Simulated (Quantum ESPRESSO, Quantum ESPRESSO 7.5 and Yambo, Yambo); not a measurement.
# Excitons of PbI2 (P-3m1) on ever denser meshes

Wanted: excitons and ε₂ of PbI2 (P-3m1), with cost.

Method: PBE and many-body steps on it, plane waves, in Quantum ESPRESSO 7.5 and Yambo 5.3.0.

## (1) The structure

Symmetry: P-3m1, No. 164, trigonal system. The conventional cell has a = 4.555 Å, b = 4.555 Å, c = 6.977 Å, α = 90.00°, β = 90.00°, γ = 120.00°. Pb has 6 I at 3.21 Å nearest. I has 3 Pb at 3.21 Å nearest. Farther neighbours and most contacts between anions are not listed.

Structure file:

```cif
data_structure
_symmetry_space_group_name_H-M 'P 1'
_symmetry_Int_Tables_number 1
_cell_length_a 4.5550
_cell_length_b 4.5550
_cell_length_c 6.9770
_cell_angle_alpha 90.000
_cell_angle_beta 90.000
_cell_angle_gamma 120.000
_cell_volume 125.36
loop_
_atom_site_label
_atom_site_type_symbol
_atom_site_fract_x
_atom_site_fract_y
_atom_site_fract_z
_atom_site_occupancy
Pb1 Pb 0.00000 0.00000 0.00000 1
I2 I 0.33333 0.66667 0.26500 1
I3 I 0.66667 0.33333 0.73500 1
```

The cell and positions come from the Crystallography Open Database and are kept as given unless a step says otherwise. Spin-orbit coupling is left out unless a step names it.

## (2) Empty states on the mesh, 3×3×2 mesh, 220 bands

This step: Quantum ESPRESSO 7.5; DFT, PBE, plane waves, norm-conserving pseudopotentials.

The sums over transitions need many empty states on a uniform mesh; this step solves for them.

Contents of pw.in:

```
&control
  calculation = 'nscf'
  prefix = 'x'
  outdir = 'o'
  pseudo_dir = 'pseudo'
/
&system
  ibrav = 0
  nat = 3
  ntyp = 2
  ecutwfc = 76.0
  nbnd = 220
  force_symmorphic = .true.
/
&electrons
  conv_thr = 1e-9
  electron_maxstep = 80
  diago_full_acc = .true.
  diago_thr_init = 5e-6
/
ATOMIC_SPECIES
  Pb 207.2 Pb.upf
  I 126.9 I.upf
CELL_PARAMETERS angstrom
  4.5550000000 0.0000000000 0.0000000000
  -2.2775000000 3.9447457142 0.0000000000
  0.0000000000 0.0000000000 6.9770000000
ATOMIC_POSITIONS crystal
  Pb 0.0000000000 0.0000000000 0.0000000000
  I 0.3333333333 0.6666666667 0.2650000000
  I 0.6666666667 0.3333333333 0.7350000000
K_POINTS automatic
  3 3 2 0 0 0
```

The run is started by

```
> OMP_NUM_THREADS=1 mpirun -n 4 pw.x -nk 4 -in pw.in > pw.out
```

The log of the run:

```text
Program PWSCF v.7.5 starts

     This program is part of the open-source Quantum ESPRESSO suite
     for quantum simulation of materials; please cite
         "P. Giannozzi et al., J. Phys.:Condens. Matter 21 395502 (2009);
         "P. Giannozzi et al., J. Phys.:Condens. Matter 29 465901 (2017);
         "P. Giannozzi et al., J. Chem. Phys. 152 154105 (2020);
     in publications or presentations arising from this work. More details at

     Atomic positions and unit cell read from directory:
     o/x.save/

     Message from routine setup:
[...]
29.2808  29.4174  29.4352  29.9877  30.5339  30.7154  30.8753  31.9402
     [... 16 further rows ...]
    71.6151  71.6976  71.8614  72.1528  72.6627  72.7501  72.8052  72.9592
    73.4073  73.6173  74.0528  74.2945

          k = 0.0000 0.3849-0.3264 (  9472 PWs)   bands (ev):

     [... further k-points ...]

     highest occupied, lowest unoccupied level (ev):     6.5136    8.7378

     XML data file, pseudopotentials, collected wavefunctions

=------------------------------------------------------------------------------=
   JOB DONE.
=------------------------------------------------------------------------------=
```

Wall time 50 s (4 MPI ranks of Arm Neoverse V2, shared host); peak memory 0.95 GiB; 3.4 min of CPU time.

This step gave:

```yaml
gap: 2.224 eV
k_of_the_valence_top: 0, 0, -0.5
k_of_the_conduction_bottom: 0, 0, -0.5
least_direct_gap: 2.224 eV
k_points_computed: 6
lowest_point_of_the_top_converged_band_above_the_valence_top: 67.0337 eV
```

On this mesh the gap is 2.224 eV.

The density comes from a self-consistent run that is not shown.

## (3) Conversion and set-up

This step: Yambo 5.3.0; conversion and set-up on PBE, plane waves, norm-conserving pseudopotentials.

The states are converted to the many-body program's format and the q mesh is built.

The run is started by

```
> (cd o/x.save; p2y > p2y.log; mv SAVE ../..); yambo > setup.log
```

The log of the run:

```text
 Yambo, version 5.3.0

 [02] CORE Variables Setup
 =========================

  [02.01] Unit cells
  ==================

  Cell kind             :  HCP
  Atoms in the cell     :  Pb  I
  number of Pb atoms    :  1
  number of I  atoms    :  2

  List of atomic masses
  Mass of Pb    :  207.2000
  Mass of I     :  126.9000

  List of atomic coordinates    : [cc]
  Pb1       :  0.000000  0.000000  0.000000  order 1
  I1       : -0.43039E-09   4.9697       3.4939      order 2
  I2       :  4.303851  2.484830  9.690695  order 3

[...]
IBZ Q-points                                      :   6
 BZ  Q-points                                      :  18

 K/Q-points units:
 rlu = crystal or reduced units; cc = cartesian coordinates; iku = interal k-units

 Q [1]          [rlu]:  0.000000  0.000000  0.000000
 Q [2]          [rlu]:  0.000000  0.000000 -0.500000
 Q [3]          [rlu]:  0.30842E-17  0.33333       0.0000
 Q [4]          [rlu]:  0.30842E-17  0.33333     -0.50000
 Q [5]          [rlu]:  0.333333  0.333333  0.000000
 Q [6]          [rlu]:  0.333333  0.333333 -0.500000

  [03.01] X indexes
  =================

   [03.01.01] Sigma indexes
   ========================

 [06] Game Over & Game summary
```

## (4) Screening and self-energy, 3×3×2 mesh, 220 bands, screening to 129.3 eV

G0W0 replaces the xc potential by the self-energy, built once from these orbitals. Only a window of levels is corrected, while the sums run over the empty bands that the input names.

This step: G0W0 on PBE, plane waves, norm-conserving pseudopotentials.

Contents of gw1.in:

```
HF_and_locXC
gw0
dyson
ppa
em1d
rim_cut
RandQpts= 1000000
RandGvec= 1 RL
EXXRLvcs= 76 Ry
VXCRLvcs= 304 Ry
Chimod= "HARTREE"
% BndsRnXp
 1 | 220 |
%
NGsBlkXp= 9.5 Ry
% LongDrXp
 1 | 1 | 1 |
%
% GbndRnge
 1 | 220 |
%
DysSolver= "n"
ExtendOut
PPAPntXp= 27.21138 eV
% QPkrange
 2 | 2 | 35 | 38 |
 1 | 1 | 35 | 38 |
%
```

The run is started by

```
> OMP_NUM_THREADS=1 mpirun -n 4 yambo -F gw1.in -J gw1 -C gw1 > gw1.log
```

The log of the run:

```text
 Yambo, version 5.3.0

 [02] CORE Variables Setup
 =========================

  [... cell, symmetries and grids as in the set-up ...]

  [02.05] Energies & Occupations
  ==============================

  [X] === General ===
  [X] Electronic Temperature                        :  0.000000  0.000000 [eV K]
  [X] Bosonic    Temperature                        :  0.000000  0.000000 [eV K]
  [X] Finite Temperature mode                       : no
  [X] El. density                                   :  0.57432E+24 [cm-3]
[...]
Sx RL components                                 :   9487

   QP @ state[ 1 ] K range                          :  1  2
   QP @ state[ 1 ] b range                          :   35   38
   GF energies kind                                 : Perdew, Burke & Ernzerhof(X)+Perdew, Burke & Ernzerhof(C)
   GF WF`s kind                                     : Perdew, Burke & Ernzerhof(X)+Perdew, Burke & Ernzerhof(C)
   Xs energies kind                                 : Perdew, Burke & Ernzerhof(X)+Perdew, Burke & Ernzerhof(C)
   Xs WF`s kind                                     : Perdew, Burke & Ernzerhof(X)+Perdew, Burke & Ernzerhof(C)

 [11] Game Over & Game summary
```

Numbers from this step:

```
G0W0 gap on the points computed              : 3.052 eV
starting gap on the mesh                     : 2.224 eV
k of the valence top                         : 0, 0, -0.5
k of the conduction bottom                   : 0, 0, -0.5
least direct G0W0 gap on the computed points : 3.052 eV
```

The gap on the mesh goes from 2.22 eV to 3.05 eV, a correction of +0.83 eV.

The gap opens by 0.828 eV; the next steps shift the empty bands rigidly by 0.828 eV. The exciton steps add spin-orbit coupling, which this shift does not hold.

## (5) Empty states on the mesh, 3×3×2 mesh, 114 bands

This step: Quantum ESPRESSO 7.5; DFT, PBE with spin-orbit coupling, plane waves, norm-conserving pseudopotentials.

pw.in, as its differences from that of step 2:

```diff
@@ -11,4 +11,6 @@
   ecutwfc = 76.0
-  nbnd = 220
+  nbnd = 114
   force_symmorphic = .true.
+  noncolin = .true.
+  lspinorb = .true.
 /
```

The run is started by

```
> OMP_NUM_THREADS=1 mpirun -n 4 pw.x -nk 4 -in pw.in > pw.out
```

The log of the run:

```text
[banner, memory and clock lines left out]
Program PWSCF v.7.5 starts

     Atomic positions and unit cell read from directory:
     o/x.save/

     Message from routine setup:
     using ibrav=0 with symmetry is DISCOURAGED, use correct ibrav instead

     G-vector sticks info

     bravais-lattice index     =            0
     lattice parameter (alat)  =       8.6077  a.u.
     unit-cell volume          =     846.0046 (a.u.)^3
     number of atoms/cell      =            3
     number of atomic types    =            2
     number of electrons       =        56.00
[...]
[... 3 further rows ...]
[...]
27.7598  27.7600

          k = 0.0000 0.3849 0.0000 (  9457 PWs)   bands (ev):

  -132.4509-132.4509 -90.8872 -90.8872 -68.5580 -68.5580 -68.5568 -68.5568
[...]
15.8927  15.8927  16.1250  16.1250  16.8595  16.8595  17.8608  17.8608
     [... 3 further rows ...]
    24.6833  24.6833  25.2152  25.2152  25.5508  25.5508  25.8476  25.8476
    26.1837  26.1837

          k = 0.0000 0.3849-0.3264 (  9472 PWs)   bands (ev):

     [... further k-points ...]

     highest occupied, lowest unoccupied level (ev):     6.1244    7.5602

     XML data file, pseudopotentials, collected wavefunctions
```

Wall time 34 s (4 MPI ranks); peak memory 1 GiB.

This step gave:

* gap: 1.436 eV
* k of the valence top: 0, 0, -0.5
* k of the conduction bottom: 0, 0, -0.5
* least direct gap: 1.436 eV
* k points computed: 6
* lowest point of the top converged band, above the valence top: 18.98 eV

On this mesh the gap is 1.436 eV.

The density comes from a self-consistent run that is not shown, made with spin-orbit coupling and fully relativistic files.

## (6) Conversion and set-up

This step: Yambo 5.3.0; conversion and set-up on PBE with spin-orbit coupling, plane waves, norm-conserving pseudopotentials.

The run is started by

```
> (cd o/x.save; p2y > p2y.log; mv SAVE ../..); yambo > setup.log
```

The log of the run:

```text
 Yambo, version 5.3.0

 [02] CORE Variables Setup
 =========================

  [02.01] Unit cells
  ==================

  Cell kind             :  HCP
  Atoms in the cell     :  Pb  I
  number of Pb atoms    :  1
  number of I  atoms    :  2

  List of atomic masses
  Mass of Pb    :  207.2000
  Mass of I     :  126.9000

  List of atomic coordinates    : [cc]
  Pb1       :  0.000000  0.000000  0.000000  order 1
  I1       : -0.43039E-09   4.9697       3.4939      order 2
  I2       :  4.303851  2.484830  9.690695  order 3

[...]
IBZ Q-points                                      :   6
 BZ  Q-points                                      :  18

 K/Q-points units:
 rlu = crystal or reduced units; cc = cartesian coordinates; iku = interal k-units

 Q [1]          [rlu]:  0.000000  0.000000  0.000000
 Q [2]          [rlu]:  0.000000  0.000000 -0.500000
 Q [3]          [rlu]:  0.30842E-17  0.33333       0.0000
 Q [4]          [rlu]:  0.30842E-17  0.33333     -0.50000
 Q [5]          [rlu]:  0.333333  0.333333  0.000000
 Q [6]          [rlu]:  0.333333  0.333333 -0.500000

  [03.01] X indexes
  =================

   [03.01.01] Sigma indexes
   ========================

 [06] Game Over & Game summary
```

(Part 1 of 3 ends here.)

[Paths, hosts, dates, memory and timing lines, banners, echoed tables and standing remarks are left out of the program output.]

[Logs are printed without paths, hosts, clocks, repeated set-up lines and the standing remarks that a program may print on its own settings, such as how far it seeks lower states.]

[Runs of the session that timed out or met a known fault of the program may be left out.]

[Hosts, paths, dates, database ids (printed as entryN), source tags and the programs' standing remarks are cut or masked in the printed files.]
